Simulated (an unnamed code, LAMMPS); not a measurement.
**How settings change the result for amorphous 30In2O3-70HfO2 (mol %) (83 atoms)**

One fixed geometry of amorphous 30In2O3-70HfO2 (mol %) (83 atoms) is solved on a ladder of settings. A setting counts as converged where the r.m.s. difference of forces stays under 1 % of the r.m.s. force.

Calculated with the unnamed code; Kohn-Sham DFT, PBE, PAW (set soft_2), plane waves.

Most raw output is cut from this account.

### 1. The structure

The cell holds 83 atoms: 14 In, 16 Hf and 53 O. Cell: a = 10.476 Å, b = 10.476 Å, c = 10.476 Å, α = 90.0°, β = 90.0°, γ = 90.0°. 83 atoms (14 Sc, 16 Zr, 53 O) placed at random at 4.52 g/cm³, melted at 5000 K for 10 ps at fixed volume with the Morse and Coulomb pair potential with partial charges (Pedone, Malavasi, Menziani, Cormack and Segre, J. Phys. Chem. B 110, 11780 (2006)). Quenched from 5000 K to 300 K at 200 K/ps and fixed volume, held 10 ps at zero pressure, then minimised at fixed cell. Then Sc was replaced by In, Zr was replaced by Hf and the cell scaled by 1.022 (the potential has no terms for the new elements, so the cell is a start for a DFT relaxation).

Before any run, some limits are plain. The quench rate of 200 K/ps far exceeds what a furnace or splat quench reaches, so expect more defects and frozen-in strain than in a real sample. The network of bonds at the start is that of the classical potential that made the cell, and needn't be the one that DFT or experiment would give. Only the Γ point is sampled in the main run, in a cell whose shortest periodic width is 10 Å. No spin–orbit coupling is included, so levels derived from the heavy atoms are approximate.

### 2. Making the structure

A classical potential makes the cell, at a small fraction of what the same run would cost in DFT.

This step: classical MD, Morse and Coulomb pair potential with partial charges (Pedone, Malavasi, Menziani, Cormack and Segre, J. Phys. Chem. B 110, 11780 (2006)) (LAMMPS 22 Jul 2025 - Update 4).

File in.lmp:

```
# melt-quench of Sc14Zr16O53
units metal
atom_style charge
boundary p p p
region box block 0 10.2580 0 10.2580 0 10.2580
create_box 3 box
mass 1 44.9559   # Sc
mass 2 91.2240   # Zr
mass 3 15.9990   # O
create_atoms 1 random 14 558078 NULL overlap 1.5 maxtry 2000
create_atoms 2 random 16 558085 NULL overlap 1.5 maxtry 2000
create_atoms 3 random 53 558092 NULL overlap 1.5 maxtry 2000
pair_style hybrid/overlay pedone 5.5 coul/long 8.0
pair_coeff * * coul/long
pair_coeff 1 3 pedone 0.000333 3.144445 3.200000 2.6   # Sc-O
pair_coeff 2 3 pedone 0.206237 2.479675 2.436997 1   # Zr-O
pair_coeff 3 3 pedone 0.042395 1.379316 3.618701 22   # O-O
set type 1 charge 1.8
set type 2 charge 2.4
set type 3 charge -1.2
kspace_style pppm 1.0e-4
neigh_modify delay 0 every 1 check yes
thermo_style custom step time temp pe press density
thermo_modify norm yes
timestep 0.002
thermo 100
min_style cg
minimize 1e-4 1e-4 200 2000
reset_timestep 0
velocity all create 5000 558079 mom yes dist gaussian
fix lim all nve/limit 0.05
fix lan all langevin 5000 5000 0.2 558080 zero yes
thermo 500
run 1000 post no
# [... 10 lines left out ...]
thermo 1666
fix md all npt temp 300 300 0.2 iso 0 0 2
run 5000 post no
unfix md
thermo 100
min_style cg
minimize 0 1e-3 2000 20000
write_dump all custom glass.dump id type xs ys zs modify sort id
```

Run with:

```bash
$ lmp -in in.lmp -log none -nocite
```

### 3. Plane-wave single point

The first run fixes the reference, at a cutoff of 420 eV.

File input.yaml:

```yaml
crystal:
  lattice:
    - [10.47608, 0.0, 0.0]
    - [0.0, 10.47608, 0.0]
    - [0.0, 0.0, 10.47608]
  atoms:
    - { symbol: In, position: [0.30088, 0.6778, 0.81473] }
    - { symbol: In, position: [0.40892, 0.33134, 0.71376] }
    - { symbol: In, position: [0.30117, 0.65859, 0.26603] }
    - { symbol: In, position: [0.77557, 0.71239, 0.84396] }
    - { symbol: In, position: [0.03595, 0.89026, 0.34596] }
    - { symbol: In, position: [0.94299, 0.22399, 0.90012] }
    - { symbol: In, position: [0.057, 0.19268, 0.18024] }
    - { symbol: In, position: [0.11103, 0.45426, 0.3799] }
[... 71 atom lines left out ...]
    - { symbol: O, position: [0.6161, 0.83201, 0.85552] }
    - { symbol: O, position: [0.83359, 0.40548, 0.47822] }
    - { symbol: O, position: [0.13091, 0.99089, 0.16187] }
    - { symbol: O, position: [0.47951, 0.14215, 0.2885] }
kpoints:
  mp_grid: { grid: [1, 1, 1] }
hamiltonian:
  xc: pbe
scf:
  occupations: { method: fermi_dirac, width: 0.05 }
output:
  forces: true
  stress: true
  populations: true
  dos:
    method: { smearing: { sigma: 0.08 } }
    de: 0.1
    projected: { site_lists: { Hf: [Hf], In: [In], O: [O] } }
  eigenvalues: true
  write_density: true
  write_potential: true
  volumetric_format: npy
```

Run with:

```bash
$ dft run input.yaml --threads 4 --pin off --max-ram 15872MiB --backend cpu --events-out ev --progress --plain --runs-dir out
```

Run time: 41 s. Hardware: 4 threads of Arm Neoverse V1, shared host; peak memory 1.9 GiB.

The run gave:

| Quantity | Value |
| --- | --- |
| free energy | -360056.7458 eV |
| free energy per atom | -4338.0331 eV/atom |
| SCF cycles | 11 |
| pressure | -7.341 GPa |
| r.m.s. force component | 0.5264 eV/Å |
| longest force | 2.398 eV/Å |
| Fermi energy | 10.84 eV |
| gap (highest filled to lowest empty level) | 1.816 eV |
| spilling of the projection | 0.002948 |

The r.m.s. force component of 0.53 eV/Å and the pressure of -7.3 GPa set the scale for the differences below.

### 4. Cutoff 200 eV

The basis is cut, and this run measures the price in accuracy. It goes from 420 to 200 eV.

input.yaml, the sections that differ from step 3:

```yaml
output:
  forces: true
  stress: true
  populations: intrinsic
  dos:
    method: { smearing: { sigma: 0.1 } }
    de: 0.1
    projected: { site_lists: { Hf: [Hf], In: [In], O: [O] } }
  eigenvalues: true
basis:
  ecutwfc: "200 eV"
# crystal, kpoints, hamiltonian, scf: as in step 3
```

Run time: 18 s. Hardware: 4 threads; peak memory 0.94 GiB; 64 s of CPU time.

The program notes that the cutoff lies under the one recommended for these potentials.

Forces differ from the reference by 537 meV/Å r.m.s., 102 % of their size, far over a tolerance of 1 %; the energy by +6950 meV/atom, the pressure by +6.3 GPa and the gap by -0.52 eV. The setting is coarser than the default on purpose.

### 5. Cutoff 350 eV

A lower cutoff means fewer plane waves; the question is what that does to the forces. It goes from 420 to 350 eV.

input.yaml, the sections that differ from step 4:

```yaml
output:
  forces: true
  stress: true
  populations: true
  dos:
    method: { smearing: { sigma: 0.15 } }
    de: 0.1
    projected: { site_lists: { Hf: [Hf], In: [In], O: [O] } }
  eigenvalues: true
basis:
  ecutwfc: "350 eV"
# crystal, kpoints, hamiltonian, scf: as in step 4
```

The job ended after 28 s (4 threads; peak memory 1.5 GiB; 1.7 min of CPU time).

Forces differ from the reference by 12 meV/Å r.m.s., 2.2 % of their size, over a tolerance of 1 %; the energy by +60 meV/atom, the pressure by -0.16 GPa and the gap by -0.0077 eV.

### 6. Functional revPBE

This functional strengthens the gradient correction of exchange, which tends to weaken binding against PBE.

This step: Kohn-Sham DFT, revPBE, PAW (set soft_2), plane waves (unnamed code).

input.yaml, the sections that differ from step 5:

```yaml
hamiltonian:
  xc: revpbe
output:
  forces: true
  stress: true
  populations: true
  dos:
    method: { smearing: { sigma: 0.1 } }
    de: 0.1
    projected: { site_lists: { Hf: [Hf], In: [In], O: [O] } }
  eigenvalues: true
# crystal, kpoints, scf: as in step 5
# basis: removed
```

Elapsed: 37 s, on 4 threads; peak memory 1.9 GiB; 2.3 min of CPU time.

Forces differ from the reference by 26 meV/Å r.m.s., 4.9 % of their size; the pressure by +2.8 GPa and the gap by +0.080 eV.

### 7. Accuracy high

The program's preset is set to high. The cutoff stays at 420 eV, so this doesn't test the plane-wave basis.

This step: Kohn-Sham DFT, PBE, PAW (set soft_2), plane waves (unnamed code).

Changes to input.yaml since step 6:

```diff
@@ -10,3 +10,3 @@
 hamiltonian:
-  xc: revpbe
+  xc: pbe
 scf:
@@ -22 +22,2 @@
   eigenvalues: true
+accuracy: high
```

Elapsed: 42 s, on 4 threads; peak memory 2 GiB; 2.6 min of CPU time.

Forces differ from the reference by 0.01 meV/Å r.m.s., 0.0019 % of their size, well within a tolerance of 1 %.

### 8. Functional r2SCAN (500 eV)

The meta-GGA r2SCAN uses the kinetic energy density as well as the density and its gradient. Besides, the cutoff goes from 420 to 500 eV.

This step: Kohn-Sham DFT, r2SCAN, PAW (set soft_2), plane waves (unnamed code).

input.yaml, the sections that differ from step 7:

```yaml
hamiltonian:
  xc: r2scan
output:
  forces: true
  stress: true
  populations: intrinsic
  dos:
    method: { smearing: { sigma: 0.08 } }
    de: 0.1
    projected: { site_lists: { Hf: [Hf], In: [In], O: [O] } }
  eigenvalues: true
# crystal, kpoints, scf: as in step 7
# accuracy: removed
```

The job ended after 73 s (4 threads; peak memory 3.7 GiB; 4.7 min of CPU time).

Forces differ from the reference by 65 meV/Å r.m.s., 12 % of their size; the pressure by -5.2 GPa and the gap by +0.47 eV. It took 73 s and 11 cycles; the reference's time can't be set against it, since the two runs asked for unlike analyses.

### 9. Functional RPBE

This step: Kohn-Sham DFT, RPBE, PAW (set soft_2), plane waves (unnamed code).

input.yaml, the sections that differ from step 8:

```yaml
hamiltonian:
  xc: rpbe
output:
  forces: true
  stress: true
  populations: true
  dos:
    method: { smearing: { sigma: 0.15 } }
    de: 0.1
    projected: { site_lists: { Hf: [Hf], In: [In], O: [O] } }
  eigenvalues: true
# crystal, kpoints, scf: as in step 8
```

It took 36 s on 4 threads; peak memory 1.9 GiB.

Forces differ from the reference by 35 meV/Å r.m.s., 6.7 % of their size; the pressure by +3.8 GPa and the gap by +0.11 eV.

### 10. K-mesh 2×2×2

Large cells are often run on few k-points; this run checks whether the reference had enough.

This step: Kohn-Sham DFT, PBE, PAW (set soft_2), plane waves (unnamed code).

input.yaml, the sections that differ from step 9:

```yaml
kpoints:
  mp_grid: { grid: [2, 2, 2] }
hamiltonian:
  xc: pbe
output:
  forces: true
  stress: true
  populations: true
  dos:
    method: { smearing: { sigma: 0.08 } }
    de: 0.1
    projected: { site_lists: { Hf: [Hf], In: [In], O: [O] } }
  eigenvalues: true
# crystal, scf: as in step 9
```

Run time: 5.7 min. Hardware: 4 threads; peak memory 11 GiB; 23 min of CPU time.

Forces differ from the reference by 16 meV/Å r.m.s., 3.1 % of their size, over a tolerance of 1 %; the energy by -3.5 meV/atom, the pressure by +0.052 GPa and the gap by -0.0066 eV. It took 5.7 min and 11 cycles; the reference's time can't be set against it, since the two runs asked for unlike analyses. This is the tighter run, so the reference isn't converged in this setting (nor is this run shown to be).

### 11. Support functions low

With localised support functions most steps grow linearly with size, though the diagonalisation grows faster unless the density matrix is cut; this run measures error and cost at this size.

This step: Kohn-Sham DFT, PBE, PAW (set soft_2), localised support functions (low) (unnamed code).

input.yaml, the sections that differ from step 10:

```yaml
kpoints:
  mp_grid: { grid: [1, 1, 1] }
scf:
  occupations: { method: fermi_dirac, width: 0.05 }
  eigensolver: { kind: { support_functions: { accuracy: low } } }
  max_iter: 150
output:
  forces: true
  stress: true
  populations: true
  dos:
    method: { smearing: { sigma: 0.15 } }
    de: 0.1
    projected: { site_lists: { Hf: [Hf], In: [In], O: [O] } }
# crystal, hamiltonian: as in step 10
```

It took 4.8 min on 4 threads; peak memory 3.8 GiB.

The program notes that the band table was not solved further than the SCF left it and it switched symmetry off.

Keys that differ from the reference: support_functions.accuracy = "low" and scf.max_iter = 150.

Forces differ from the reference by 1.3 meV/Å r.m.s., 0.25 % of their size, well within a tolerance of 1 %; the energy by -5.9 meV/atom and the pressure by -0.036 GPa. It took 4.8 min and 17 cycles; the reference's time can't be set against it, since the two runs asked for unlike analyses.

### 12. What each setting buys

Differences are against the plane-wave reference (Kohn-Sham DFT, PBE, PAW (set soft_2), plane waves), whose r.m.s. force component is 0.526 eV/Å. Energies are set beside the reference only for runs with its functional, potentials and electron count. The program adds a Pulay correction for the finite basis to its stress, so pressure follows the cutoff otherwise than in a code without one. Times are for 4 threads of Arm Neoverse V1, shared host. The reference's time includes grids, which some other runs skip.

```csv
run,"Δ force, r.m.s. (meV/Å)",share of r.m.s. force (%),Δ energy (meV/atom),Δ pressure (GPa),Δ gap (eV),cycles,time,host memory (GiB)
reference,-,-,-,-,-,11,41 s,1.9
cutoff 200 eV,537,102,6950,6.35,-0.519,12,18 s,0.94
cutoff 350 eV,11.8,2.24,59.7,-0.157,-0.0077,11,28 s,1.5
functional revPBE,25.6,4.87,-,2.79,0.0803,11,37 s,1.9
accuracy high,0.01,0.0019,0,0,0,13,42 s,2.0
functional r2SCAN (500 eV),64.9,12.3,-,-5.23,0.473,11,73 s,3.7
functional RPBE,35.4,6.72,-,3.81,0.106,11,36 s,1.9
k-mesh 2×2×2,16.2,3.07,-3.54,0.0524,-0.0066,11,5.7 min,11
support functions low,1.32,0.251,-5.92,-0.0365,0.0013,17,4.8 min,3.8
```

### 13. What the reference run shows

With the settings judged, the reference run is read for its physics.

Neighbours are counted within 2.82 Å (O-Hf), 2.62 Å (O-In).

Length of the force by element and coordination:

```csv
element,coordination,atoms,mean length of the force (eV/Å),spread,least,most
Hf,all,16,0.830,0.491,0.288,2.40
Hf,5,1,2.40,0,2.40,2.40
Hf,6,11,0.797,0.264,0.354,1.34
Hf,7,4,0.531,0.260,0.288,0.968
In,all,14,0.602,0.157,0.400,0.910
In,5,12,0.594,0.162,0.400,0.910
In,6,2,0.656,0.109,0.547,0.766
O,all,53,0.899,0.333,0.287,1.68
O,2,1,1.56,0,1.56,1.56
O,3,39,0.937,0.333,0.287,1.68
O,4,13,0.734,0.232,0.327,1.22
```

Löwdin charges by element and coordination (they lack the spilled electrons, 0.033 e an atom on average):

```csv
element,coordination,atoms,mean charge (e),spread,least,most
Hf,all,16,1.53,0.0384,1.47,1.59
Hf,5,1,1.59,0,1.59,1.59
Hf,6,11,1.53,0.036,1.47,1.59
Hf,7,4,1.51,0.0281,1.47,1.54
In,all,14,1.15,0.0177,1.11,1.18
In,5,12,1.15,0.0156,1.13,1.18
In,6,2,1.13,0.0222,1.11,1.15
O,all,53,-0.713,0.0196,-0.757,-0.656
O,2,1,-0.693,0,-0.693,-0.693
O,3,39,-0.712,0.0206,-0.757,-0.656
O,4,13,-0.717,0.0157,-0.748,-0.690
```

States in the cell by windows of 1 eV, zero at the Fermi level; the larger projections on atomic orbitals stand beside the total:

```csv
from (eV),to (eV),total,O p,Hf d,O s,In d,Hf f
-18,-17,68.5,0.2,3.9,53.9,3.8,0.2
-17,-16,9.3,0.0,0.7,7.9,0.1,0.1
-16,-15,0.0,0.0,0.0,0.0,0.0,0.0
-15,-14,12.9,0.2,0.0,0.1,12.5,0.0
-14,-13,120.6,1.9,0.4,3.4,113.9,0.4
-13,-12,104.7,0.3,0.1,0.9,5.6,97.7
-12,-11,125.8,0.3,0.0,0.2,0.2,125.1
-11,-7,0.0,0.0,0.0,0.0,0.0,0.0
-7,-6,19.3,11.7,1.8,0.5,0.1,0.0
-6,-5,29.0,19.9,3.7,0.5,0.2,0.0
-5,-4,62.8,46.6,8.5,0.7,0.4,0.1
-4,-3,67.5,54.7,6.8,0.8,0.5,0.1
-3,-2,79.6,70.8,4.4,0.6,0.7,0.1
-2,-1,58.1,54.5,1.6,0.2,0.4,0.1
-1,0,1.7,1.6,0.1,0.0,0.0,0.0
0,1,2.0,0.3,0.1,0.4,0.0,0.0
1,2,0.2,0.0,0.0,0.0,0.0,0.0
2,3,18.7,3.1,7.6,1.0,0.0,0.0
3,4,45.6,6.7,29.7,1.2,0.0,0.0
4,5,51.4,9.0,32.9,1.5,0.0,0.0
```

The curve was stored every 0.100 eV, coarse against its broadening of 0.08 eV, so these counts are rough.

Between -26 and -18 eV lie 28 more states.

The stored curve holds about 788 of the 916 electrons; the rest, give or take the few that broadening carries across the Fermi level, lie in deeper levels below its range.

The levels nearest the highest filled one (over half full), pooled over k-points and spins:

```csv
level less the highest filled one (eV),occupation
-0.391,2
-0.367,2
-0.301,2
-0.290,2
-0.270,2
0,2
1.82,0
3.03,0
3.17,0
3.28,0
3.53,0
3.59,0
```

Valence density in the ab plane at fractional z = 0.512, with atoms of In and Hf and O within 0.2 Å of it. It is the smooth field of the valence electrons, not physical close to the nuclei.

Ten steps, logarithmic in the rise over the least value, from '_' (0 e/Å³) to '@' (30 e/Å³), each cell a mean:
```
______________......____..::--==::..______________________
________________..------::::----::..______________________
..____________..==##%%##==::::....__________________..::::
--..__________::**@@@@%%++..______________________..--++++
==::__________..==##%%##==..______________________::==****
--..____________..--==--..__________..::::..______..--++++
..__________________....__________..--++++--......::::::::
__________________________..........==****==::::++****--..
..______________________..::--==--::--++++--::==%%@@%%**::
::::::..________________..==**##++::..::::....==%%@@%%**::
--++==--..______________::++####++::..________::++**++--::
--====--..______________..--==++--..__________..::::......
..::::..__________________........__________..::--::..__..
____..______________________________________::==++==::____
____________________________________________::==++==::____
__..::::..__________......__________________..::--::..____
..--====::..______::==++==::__________________....::--::..
::--====--..____..--++**++--..________________..==**##**--
..::----::::--::..--++**++::..________________::**@@@@%%++
........--**##**--::::::::..______....__......::++%%@@##==
........==##%%##==..__________..::--::..::::::..::==++==::
::::....::++**++--..__________..--==--::::::::..__........
::::......::::::....________....::--::........__________..
......______........______..::::::....__________________..
```
Columns run along a (10.5 Å), rows up along b (10.5 Å). Atoms in or near the plane, at fractional coordinates: In at (0.51, 0.57), Hf at (0.35, 0.84), Hf at (0.87, 0.62), Hf at (0.90, 0.21), O at (0.39, 0.25), O at (0.96, 0.80), O at (0.68, 0.68).

Electrostatic potential energy in the ab plane at fractional z = 0.512, with atoms of In and Hf and O within 0.2 Å of it. With pseudopotentials it is smooth inside the atoms' cores, unlike the true potential.

Values in eV, 13 rows by 16 columns, each cell a mean:
```
 14  13  14  13   9   2   5   6  -5  12  13  15  16  16  16  15
 11  13  14  11 -10 -27 -24   3  13  16  16  16  16  17  12   1
  1  15  15  12  -8 -26 -21   4  14  16  16  16  16  15  -4 -29
 14  17  17  15  10   5   7  11  13  14  -4  -9  10   2  -1   2
 13  16  17  17  16  15  11  -3 -12   2 -10 -14   0 -25 -27  -8
 -2  -2  15  16  17  15   7 -23 -31 -15  11  14   4 -21 -23  -3
  2   0  13  15  17  16  11  -3 -12   2  13  15  13   5   7  12
 15  13  13  15  16  16  15  13  13  15  16  16   6 -22   5  16
 14   6  12  15  15  13   8  15  16  16  16  16  13   2   7  11
  6 -12   2   8  10  -8 -28   4  15  14  15  15  10 -11 -24 -13
  7  10  -6 -24 -12   5   2  13  11   5   9  13   8 -18 -28 -21
 11  10  -9 -27 -15   8  15  13   1 -17  -4   9  11   5  -3   4
 13  13   9   5   8  12  14  13   6  -3   4  13  15  15  14  14
```
Columns run along a (10.5 Å; values clipped at the 3rd and 97th percentile), rows up along b (10.5 Å). Atoms in or near the plane, at fractional coordinates: In at (0.51, 0.57), Hf at (0.35, 0.84), Hf at (0.87, 0.62), Hf at (0.90, 0.21), O at (0.39, 0.25), O at (0.96, 0.80), O at (0.68, 0.68).

Mean Löwdin charges: Hf +1.53, In +1.15, O -0.71 e.

(Continued in part 2 of 2.)

[Logs are printed without paths, hosts, clocks, repeated set-up lines and the standing remarks that a program may print on its own settings, such as how far it seeks lower states.]

[Hosts, paths, dates, database ids (printed as entryN), source tags and the programs' standing remarks are cut or masked in the printed files.]
